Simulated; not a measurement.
## Cu2S (Fm-3m): heat capacity C_V against temperature, fitted and tested on a withheld row

System: Cu2S (Fm-3m), 2 Cu and 1 S in the cell. Cell as run: a = 3.869, b = 3.869, c = 3.869 Å, angles 60.0, 60.0, 60.0°, 3 atoms. From the study “Cu2S (Fm-3m): phonons and vibrational spectra”.

Method: DFT PBEsol, scalar-relativistic, plane waves, PAW; PAW set soft_1. Settings shared by all rows: cutoff 420 eV, 16×16×16 k-mesh, 4×4×4 q-mesh, Methfessel-Paxton occupations, smearing width 0.2 eV, PAW set soft 1. The program's warnings: eigensolver not converged, phonon interpolation lacks dipole term and phonon interpolation lacks quadrupole term. A phonon run warned that its eigensolver left some bands unconverged in a pass. These are harmonic frequencies at zero temperature: anharmonic shifts, linewidths and thermal expansion are left out.

Harmonic thermodynamic functions per atom, from the density of states. Interpolated from a 4×4×4 q mesh.

Results; the value marked ? is withheld:

| temperature (K) | heat capacity C_V (J/mol-atom/K) |
| --- | --- |
| 0 | 0.00 |
| 50 | 11.26 |
| 100 | 17.86 |
| 200 | 22.45 |
| 300 | 23.74 |
| 400 | ? |
| 500 | 24.49 |
| 600 | 24.63 |
| 700 | 24.71 |
| 800 | 24.76 |
| 900 | 24.80 |
| 1000 | 24.83 |

**Question.** What heat capacity C_V should the row at temperature = 400 K hold? Fit a suitable law to the other rows.

**Law.** At high temperature the harmonic heat capacity approaches 3R as C_V = 3R (1 − Θ²/20T² + b/T⁴), a parabola in 1/T², with Θ the second-moment Debye temperature. Only rows above 0.85 × 3R are used. In symbols, C_V = c0 + c1 w + c2 w², w = 10⁴/T², with heat capacity C_V in J/mol-atom/K.

**Fit.** Least squares on 8 rows gives c0 = 24.9418, c1 = -11.4992 and c2 = 6.1284.

| temperature (K) | w | computed | fit | computed − fit |
| --- | --- | --- | --- | --- |
| 200 | 0.25 | 22.45 | 22.450 | 0.000 |
| 300 | 0.11111 | 23.74 | 23.740 | 0.000 |
| 500 | 0.04 | 24.49 | 24.492 | -0.002 |
| 600 | 0.027778 | 24.63 | 24.627 | 0.003 |
| 700 | 0.020408 | 24.71 | 24.710 | 0.000 |
| 800 | 0.015625 | 24.76 | 24.764 | -0.004 |
| 900 | 0.012346 | 24.80 | 24.801 | -0.001 |
| 1000 | 0.01 | 24.83 | 24.827 | 0.003 |

The intercept, 24.94, stands against 3R = 24.94 J/(mol K). From the linear term, Θ = √(−20 × 10⁴ c1 / c0) = 304 K.

**Prediction.** At temperature = 400 K, w = 0.0625, so the law predicts 24.247 J/mol-atom/K. The computed value is 24.25 J/mol-atom/K, within one unit of its last digit of the prediction. The row lies between fitted rows, so this is an interpolation. The miss is of the size of the rounding of the printed values.

Measured cost: 31 min on 4 threads of Arm Neoverse V2, shared host (DFPT phonons, PBEsol, Cu2S, 3 atoms, k-mesh 16×16×16, cutoff 420 eV, q-mesh 4×4×4).

[Hosts, paths, dates, database ids (printed as entryN), source tags and the programs' standing remarks are cut or masked in the printed files.]
